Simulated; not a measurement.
# WI2O2: what the settings do to the optical spectrum

How far do the settings move the optical read-outs of WI2O2?

Program: an electronic-structure code. Level of theory: DFT, PBE, plane-wave PAW, default files, scalar-relativistic, independent-particle optical response without local fields. Results are calculated unless marked as measured.

### 1. Set-up

The cell holds 5 atoms: 1 W, 2 I and 2 O. Its edges and angles: a = 3.748 Å, b = 3.905 Å, c = 34.490 Å, α = 90.0°, β = 90.0°, γ = 90.0°. It derives from WI2O2. One layer cut from layered WI2O2. Vacuum lies along c. The height across the vacuum is the one that the program set for its solve, not the one typed.

### 2. Relaxation

The structure was built or cut out here, so it is relaxed before any spectrum is computed.

This step: DFT, PBE, plane-wave PAW, default files, scalar-relativistic, relaxation.

input.yaml

```yaml
crystal:
  lattice:
    - [3.7484, 0.0, 0.0]
    - [0.0, 3.9049, 0.0]
    - [0.0, 0.0, 21.34500075]
  atoms:
    - { symbol: W, position: [0.0, 0.0, 0.5] }
    - { symbol: I, position: [0.0, 0.0, 0.62520498] }
    - { symbol: I, position: [0.0, 0.0, 0.37479502] }
    - { symbol: O, position: [0.5, 0.0, 0.5] }
    - { symbol: O, position: [0.0, 0.5, 0.5] }
  periodic: [true, true, false]
kpoints:
  mp_grid: { grid: [7, 7, 1] }
scf:
  occupations: { method: fermi_dirac, width: 0.05 }
hamiltonian:
  xc: pbe
  pseudopotentials: { kind: paw }
output:
  forces: true
  stress: true
relax:
  f_tol: 0.02
  max_steps: 50
  cell: {}
```

Launch:

```
$ dft run input.yaml --threads 4 --pin off --max-ram 8192MiB --backend cpu --events-out ev --progress --plain --runs-dir out
```

Numbers of over 12 decimals in the logs are rounded to 6 here.

Output:

```text
[...]
cell:  # Å, volume = 503.7030 Å³
    - [3.821531, 0.0, 0.0]
    - [0.0, 3.821589, 0.0]
    - [0.0, 0.0, 34.490002]
  atoms:
    - { symbol: W, position: [0, 0.0, 0.309438] }
    - { symbol: I, position: [0, 0.0, 0.388292] }
    - { symbol: I, position: [0, 0.0, 0.230583] }
    - { symbol: O, position: [0.5, 0.0, 0.309438] }
    - { symbol: O, position: [0, 0.500000, 0.309438] }
[key lines of the parts left out:]
SCF converged after 9 iterations
Free energy (F): -26546.829687 eV
Fermi energy:    -5.220227 eV
P = ½ c Tr σ = -0.0001 N/m
```

Wall time 35 s (4 threads of Arm Neoverse V2, shared host); peak memory 0.96 GiB.

With the open boundary the program solves in a cell lengthened to 34.5 Å along the normal; volumes below are of that cell.

Step by step:

```
step  energy less that of the first step (eV)  largest force component (eV/Å)  volume (Å³)
   1                                   0.0000                          0.4939       504.83
   2                                  -0.0866                          0.3834       504.14
   3                                  -0.1086                          0.0501       503.49
   4                                  -0.1088                          0.0005       503.68
  5*                                  -0.1092                          0.0006       503.68
   6                                  -0.1092                          0.0000       503.70
  7*                                  -0.1092                          0.0000       503.70
```

Relaxation steps marked * repeat the geometry before them on a plane-wave basis chosen anew for their cell, so energy and pressure can jump there.

Forces are held to the 8 operations that the run works with; a distortion that breaks them can't arise in this run.

```
cell as run  before  after  change
      a (Å)   3.748  3.822  +2.0 %
      b (Å)   3.905  3.822  -2.1 %
```

The atoms that moved most (Å, along periodic axes as changes of fractional coordinates times the final cell, across vacuum about the mean position):

```
atom     dx     dy      dz  length
  I2  0.000  0.000   0.047   0.047
  I3  0.000  0.000  -0.047   0.047
```

Final coordinates:

```xyz
5
Lattice="3.8215 0.0000 0.0000 0.0000 3.8216 0.0000 0.0000 0.0000 34.4900" Properties=species:S:1:pos:R:3
W     0.0000    0.0000   10.6725
I     0.0000    0.0000   13.3922
I     0.0000    0.0000    7.9528
O     1.9108    0.0000   10.6725
O     0.0000    1.9108   10.6725
```

### 3. Spectrum

The spectrum is a sum over vertical transitions between filled and empty bands at the fixed density, so many empty bands are needed.

This step: DFT, PBE, plane-wave PAW, default files, scalar-relativistic, independent-particle optical response without local fields.

input.yaml

```yaml
crystal:
  lattice:
    - [3.8215308855, 0.0, 0.0]
    - [0.0, 3.8215889404, 0.0]
    - [0.0, 0.0, 20.44]
  atoms:
    - { symbol: W, position: [0.0, 0.0, 0.5] }
    - { symbol: I, position: [0.0, 0.0, 0.6330569368] }
    - { symbol: I, position: [0.0, 0.0, 0.3669430632] }
    - { symbol: O, position: [0.5, 0.0, 0.5] }
    - { symbol: O, position: [0.0, 0.5, 0.5] }
kpoints:
  mp_grid: { grid: [9, 9, 1] }
scf:
  occupations: { method: fermi_dirac, width: 0.1 }
hamiltonian:
  xc: pbe
  pseudopotentials: { kind: paw }
output:
  optics:
    e_range: [0, 20]
    de: 0.05
    sigma: 0.05
    drude_damping: 0.05
    nscf_kmesh: { grid: [14, 14, 1] }
    bands: { spectra_wanted_up_to: 20 }
```

Output:

```text
[...]
Crystal: 5 atoms, lattice volume = 298.512 Å³
Basis set: ecut = 420 eV, 5829 PW (Γ)
Bands: 36, of which v1, the nominal top of the filled ones, is band 30 counted from 1 (29 counted from 0)
[...]
k-points: 25 of 81
[...]
SCF 1 converged in 12 iterations: F = -26546.845846 eV  dr2 = 1.65e-12
[...]
SCF converged after 12 iterations
Free energy (F): -26546.845846 eV
[...]
Fermi energy:    -0.196688 eV
[...]
(head of the table of spectra)
# intraband_term = drude
# n_periodic_directions = 2
# eps1_interband_at_0(xx yy zz xy xz yz) = 9.535669 9.533851 8.217358 0.000000 0.000000 0.000000
# eps1_interband_at_0_completed(xx yy zz) = 9.553136 9.551318 8.236072
# k_sum = mesh_cells
# eps2_relative_error = 0.0050
# drude_weight_relative_error = 0.0072
# eps1_interband_at_0_relative_error = 0.0136
# f_sum_interband_n_eff(xx yy zz) = 45.983498 45.983526 45.877360
# f_sum_interband_n_eff_momentum_only(xx yy zz) = 29.180562 29.180594 29.448259
# fermi_ev = -0.214742
# fermi_mp_grid = 14 14 1
# fermi_mp_shift = 0 0 0
# occupation_method = fermi_dirac
# smearing_width_ev = 1e-1
# drude_damping_ev = 5e-2
# drude_plasma_energy_squared_ev2(xx yy zz xy xz yz) = 1.734578 1.734135 0.000000 0.000000 0.000000 0.000000
# drude_plasma_energy_ev(xx yy zz) = 1.317034 1.316865 0.000000
# f_sum_intraband_n_eff(xx yy zz) = 0.375527 0.375431 0.000000
# f_sum_n_eff(xx yy zz) = 46.359025 46.358957 45.877360 of n_electrons = 60.000000
```

It took 2.9 min on 4 threads; peak memory 2.5 GiB.

Numbers from this step:

```
strongest absorbance peak                           : 1.664 eV
peak absorbance                                     : 34.18 %
bands summed                                        : 144
spectra valid up to                                 : 29.05 eV
program's estimate of the k-sum error in Im epsilon : 0.5 %
electrons in the f-sum                              : 46.36
```

The absorbance of the free sheet, E ∥ x or y has structure finer than the step of the table below, so its rows give means over 0.5 eV, whole bins alone (the curve runs from 0.3 to 20 eV). Peaks (eV: height): 1.65: 33.6, 5.50: 7.23, 8.00: 18.7, 10.00: 21.5, 12.90: 16.7.

Absorbance of the free sheet, E ∥ x or y against photon energy; means over each step:

```
photon energy (eV)  absorbance of the free sheet, E ∥ x or y (%)
               1.0                                         0.165
               1.5                                          10.5
               2.0                                          12.1
               2.5                                          3.47
               3.0                                          3.50
               3.5                                          3.09
               4.0                                          3.35
               4.5                                          3.71
               5.0                                          4.76
               5.5                                          5.42
               6.0                                          3.30
               6.5                                          3.73
               7.0                                          6.31
               7.5                                          8.43
               8.0                                          15.1
               8.5                                          15.4
               9.0                                          15.1
               9.5                                          14.8
              10.0                                          18.3
              10.5                                          15.3
              11.0                                          13.4
              11.5                                          11.3
              12.0                                          11.3
              12.5                                          11.3
              13.0                                          13.9
              13.5                                          10.4
              14.0                                          8.40
              14.5                                          7.34
              15.0                                          7.41
              15.5                                          5.36
              16.0                                          6.24
              16.5                                          5.93
              17.0                                          5.58
              17.5                                          5.74
              18.0                                          5.06
              18.5                                          4.53
              19.0                                          4.50
              19.5                                          4.23
```

### 4. Uniaxial strain, x +6.0 %

Deforming the cell changes overlaps and with them gaps and oscillator strengths.

Changes to input.yaml since step 3:

```diff
@@ -2,3 +2,3 @@
   lattice:
-    - [3.8215308855, 0.0, 0.0]
+    - [4.0508227386, 0.0, 0.0]
     - [0.0, 3.8215889404, 0.0]
@@ -24,3 +24,3 @@
     drude_damping: 0.05
-    nscf_kmesh: { grid: [14, 14, 1] }
+    nscf_kmesh: { grid: [12, 14, 1] }
     bands: { spectra_wanted_up_to: 20 }
```

Output:

```text
[...]
Crystal: 5 atoms, lattice volume = 316.423 Å³
Basis set: ecut = 420 eV, 6209 PW (Γ)
Bands: 36, of which v1, the nominal top of the filled ones, is band 30 counted from 1 (29 counted from 0)
[...]
k-points: 25 of 81
[...]
SCF 1 converged in 12 iterations: F = -26546.507299 eV  dr2 = 7.03e-12
[...]
SCF converged after 12 iterations
Free energy (F): -26546.507299 eV
[...]
Fermi energy:    -0.623737 eV
[...]
(head of the table of spectra)
# intraband_term = drude
# n_periodic_directions = 2
[...]
# eps1_interband_at_0_completed(xx yy zz) = 10.374907 15.397540 7.765168
# k_sum = mesh_cells
# eps2_relative_error = 0.0037
# drude_weight_relative_error = 0.0074
# eps1_interband_at_0_relative_error = 0.0199
# f_sum_interband_n_eff(xx yy zz) = 45.798731 45.930647 45.709589
# f_sum_interband_n_eff_momentum_only(xx yy zz) = 29.197407 29.181622 29.477629
# fermi_ev = -0.641132
# fermi_mp_grid = 12 14 1
# fermi_mp_shift = 0 0 0
# occupation_method = fermi_dirac
# smearing_width_ev = 1e-1
# drude_damping_ev = 5e-2
[...]
# drude_plasma_energy_ev(xx yy zz) = 0.986478 1.402871 0.000000
# f_sum_intraband_n_eff(xx yy zz) = 0.223320 0.451637 0.000000
# f_sum_n_eff(xx yy zz) = 46.022051 46.382284 45.709589 of n_electrons = 60.000000
```

It took 2.9 min on 4 threads; peak memory 2.6 GiB.

This step gave:

| Quantity | Value |
| --- | --- |
| strongest absorbance peak | 1.599 eV |
| peak absorbance | 29.20 % |
| bands summed | 149 |
| spectra valid up to | 29.15 eV |
| program's estimate of the k-sum error in Im epsilon | 0.37 % |
| electrons in the f-sum | 46.02 |

The atoms keep their fractional positions in the strained cell; they aren't relaxed. Bands touch or overlap by little at this level, so the carriers are few and their weight hangs on smearing, mesh and functional.

The strongest peak goes from 1.66 to 1.60 eV, at about the same cost.

### 5. Functional r2SCAN

The geometry of step 3 again, with the functional and the cutoff changed.

One rung up from the GGA: a meta-GGA.

This step: DFT, r2SCAN, plane-wave PAW, default files, scalar-relativistic, independent-particle optical response without local fields.

Changes to input.yaml since step 4:

```diff
@@ -2,3 +2,3 @@
   lattice:
-    - [4.0508227386, 0.0, 0.0]
+    - [3.8215308855, 0.0, 0.0]
     - [0.0, 3.8215889404, 0.0]
@@ -16,3 +16,3 @@
 hamiltonian:
-  xc: pbe
+  xc: r2scan
   pseudopotentials: { kind: paw }
@@ -24,3 +24,3 @@
     drude_damping: 0.05
-    nscf_kmesh: { grid: [12, 14, 1] }
+    nscf_kmesh: { grid: [14, 14, 1] }
     bands: { spectra_wanted_up_to: 20 }
```

Total energies of two functionals don't compare. The cutoff isn't typed and follows the default for these files.

Output:

```text
[...]
Crystal: 5 atoms, lattice volume = 298.512 Å³
Basis set: ecut = 500 eV, 7507 PW (Γ), exchange–correlation on 120×120×600 points (64 copies of the dense FFT grid, shifted against one another)
Bands: 36, of which v1, the nominal top of the filled ones, is band 30 counted from 1 (29 counted from 0)
[...]
k-points: 25 of 81
[...]
SCF 1 converged in 13 iterations: F = -26591.952953 eV  dr2 = 1.43e-12
[...]
SCF converged after 13 iterations
Free energy (F): -26591.952953 eV
[...]
Fermi energy:    -0.418862 eV
[...]
(head of the table of spectra)
# intraband_term = drude
# n_periodic_directions = 2
[...]
# eps1_interband_at_0_completed(xx yy zz) = 6.557823 6.554834 7.630166
# k_sum = mesh_cells
# eps2_relative_error = 0.0045
# drude_weight_relative_error = 0.0086
# eps1_interband_at_0_relative_error = 0.0085
# f_sum_interband_n_eff(xx yy zz) = 47.487731 47.487672 47.291919
# f_sum_interband_n_eff_momentum_only(xx yy zz) = 27.788316 27.788333 27.985180
# fermi_ev = -0.446225
# fermi_mp_grid = 14 14 1
# fermi_mp_shift = 0 0 0
# occupation_method = fermi_dirac
# smearing_width_ev = 1e-1
# drude_damping_ev = 5e-2
[...]
# drude_plasma_energy_ev(xx yy zz) = 1.208243 1.208081 0.000000
# f_sum_intraband_n_eff(xx yy zz) = 0.316050 0.315966 0.000000
# f_sum_n_eff(xx yy zz) = 47.803782 47.803638 47.291919 of n_electrons = 60.000000
```

Elapsed: 5.2 min, on 4 threads; peak memory 3.5 GiB; 19 min of CPU time.

This step gave:

| Quantity | Value |
| --- | --- |
| strongest absorbance peak | 1.792 eV |
| peak absorbance | 32.79 % |
| bands summed | 143 |
| spectra valid up to | 29.85 eV |
| program's estimate of the k-sum error in Im epsilon | 0.45 % |
| electrons in the f-sum | 47.80 |

The absorbance of the free sheet has structure finer than the step of the table below, so its rows give means over 0.5 eV, whole bins alone (the curve runs from 0.3 to 20 eV). Peaks (eV: height): base run 1.65: 33.6, 5.50: 7.23, 8.00: 18.7, 10.00: 21.5, 12.90: 16.7; functional r2SCAN 1.80: 32.7, 5.80: 6.97, 8.65: 18.5, 10.65: 20.4, 13.35: 17.0.

The runs together. The absorbance of the free sheet by photon energy; means over each step:

```
photon energy (eV)  base run (%)  functional r2SCAN (%)
               1.0         0.165                  0.138
               1.5          10.5                   3.04
               2.0          12.1                   17.8
               2.5          3.47                   4.14
               3.0          3.50                   3.34
               3.5          3.09                   3.18
               4.0          3.35                   3.17
               4.5          3.71                   3.40
               5.0          4.76                   4.43
               5.5          5.42                   4.53
               6.0          3.30                   4.18
               6.5          3.73                   3.23
               7.0          6.31                   3.91
               7.5          8.43                   6.87
               8.0          15.1                   7.20
               8.5          15.4                   15.2
               9.0          15.1                   15.7
               9.5          14.8                   14.8
              10.0          18.3                   14.7
              10.5          15.3                   17.6
              11.0          13.4                   16.5
              11.5          11.3                   15.1
              12.0          11.3                   11.9
              12.5          11.3                   11.8
              13.0          13.9                   11.8
              13.5          10.4                   14.1
              14.0          8.40                   11.3
              14.5          7.34                   9.66
              15.0          7.41                   8.09
              15.5          5.36                   8.07
              16.0          6.24                   6.23
              16.5          5.93                   5.54
              17.0          5.58                   6.35
              17.5          5.74                   5.80
              18.0          5.06                   5.70
              18.5          4.53                   5.61
              19.0          4.50                   5.09
              19.5          4.23                   4.45
```

The strongest peak goes from 1.66 to 1.79 eV, at 1.8 times the base run's time.

### 6. Another setting tried

In this try the input is made faulty on purpose, to show what that does.

This step: DFT, PBE, plane-wave PAW, default files, scalar-relativistic, independent-particle optical response without local fields.

Changes to input.yaml since step 5:

```diff
@@ -15,4 +15,5 @@
   occupations: { method: fermi_dirac, width: 0.1 }
+  max_iter: 60
 hamiltonian:
-  xc: r2scan
+  xc: pbe
   pseudopotentials: { kind: paw }
@@ -24,3 +25,4 @@
     drude_damping: 0.05
-    nscf_kmesh: { grid: [14, 14, 1] }
+    nscf_kmesh: { grid: [1, 1, 1] }
     bands: { spectra_wanted_up_to: 20 }
+    kdotp_interpolation: "off"
```

Output:

```text
Warning: 8 symmetry operations that the atoms keep within the bar at which the run's group was sought (crystal.symmetry.tolerance 1.0e-5, or twice it) were not taken beside the 8 unitary ones that the detection took (of a slab, those that keep its plane). If the more symmetric cell is meant, write the vectors of crystal.lattice to more decimals, or, with the positions in fractional coordinates, give it by lengths and [...]
[...]
Crystal: 5 atoms, lattice volume = 298.512 Å³
Basis set: ecut = 420 eV, 5829 PW (Γ)
Bands: 36, of which v1, the nominal top of the filled ones, is band 30 counted from 1 (29 counted from 0)
Symmetry: 8 space group operations
k-points: 25 of 81
[...]
SCF iter   1: F=—  HF=-26546.870930 eV  |F-HF|=—  |Δ(HF+E_count)|=         —  Δρ=3.76e-3  dr2=2.76e-1  ethr=1.77e-3  ⟨swp⟩=8.1  Hψ=4065  notcnv=0
[...]
SCF iter  12: F=-26546.845846 eV  HF=-26546.845846 eV  |F-HF|=7.28e-12  |Δ(HF+E_count)|=    0.00e0  Δρ=2.52e-8  dr2=1.65e-12  ethr=1.00e-12  ⟨swp⟩=4.9  Hψ=2523  notcnv=0
SCF 1 converged in 12 iterations: F = -26546.845846 eV  dr2 = 1.65e-12
[...]
NSCF: frozen V_eff on 1 k-points
WARN: output.optics: on 8 of the rows wanted, those up to 20.000 eV, the interband eps1 + i eps2 is not bounded in the bands left out, and is left empty along some axis. In full: what the bands over the 142 summed would add to the interband eps1 and eps2 is held between a lower and an upper bound (14 Lanczos steps). eps1_interband and eps2_interband are given on every row as the summed bands alone make them. Along an axis, on a row where the two bounds hold the interband eps1 + i eps2 to 0.5 % of its modulus, its cells (eps1_interband_completed, eps2_interband_completed) are given (a cell that is left empty reads nan in the table and null in the record). [rest of the remark cut]
SCF converged after 12 iterations
Free energy (F): -26546.845846 eV
[...]
Internal energy: -26546.817546 eV  (E = F + TS)
E sigma→0 (E₀):  -26546.831696 eV
Entropy (-TS):   -0.028300 eV (-5.660 meV/atom)
Fermi energy:    -0.196688 eV
[...]
--- Band table (eV; the first three rows and the last of 25) ---
  k-point 0: bands = [... 26 lower, -1.8590, -1.8590, -0.7181, -0.5547, -0.5546, 0.4560, 0.4561, 2.1616, ... 2 higher]
  k-point 1: bands = [... 26 lower, -1.8379, -1.3652, -0.9835, -0.5346, -0.1766, 0.3357, 0.4800, 2.2447, ... 2 higher]
  k-point 2: bands = [... 26 lower, -1.8445, -1.7840, -1.5144, -0.4384, 0.5433, 0.8162, 0.8427, 2.4003, ... 2 higher]
  k-point 24: bands = [... 26 lower, -2.2997, -2.2089, -2.0570, -1.9096, 2.3987, 2.4153, 3.3986, 3.8312, ... 2 higher]
```

The job ended after 8 s (4 threads; peak memory 0.71 GiB).

In the SCF lines HF is the Harris–Foulkes energy and dr2 the Hartree energy of the density residual, in eV; the loop may stop once dr2 is under the threshold and the program's other checks hold. Hψ counts applications of the Hamiltonian.

The run finished. A setting was moved off its sound value on purpose, so it serves as a test and not as the result.

The fault put into the input: one k-point with the interpolation off (output.optics.kdotp_interpolation = "off" and output.optics.nscf_kmesh.grid = [1, 1, 1]).

The base run's input doesn't have this fault.

(Part 1 of 2 ends here.)

[Logs are printed without paths, hosts, clocks, repeated set-up lines and the standing remarks that a program may print on its own settings, such as how far it seeks lower states.]

[Hosts, paths, dates, database ids (printed as entryN), source tags and the programs' standing remarks are cut or masked in the printed files.]
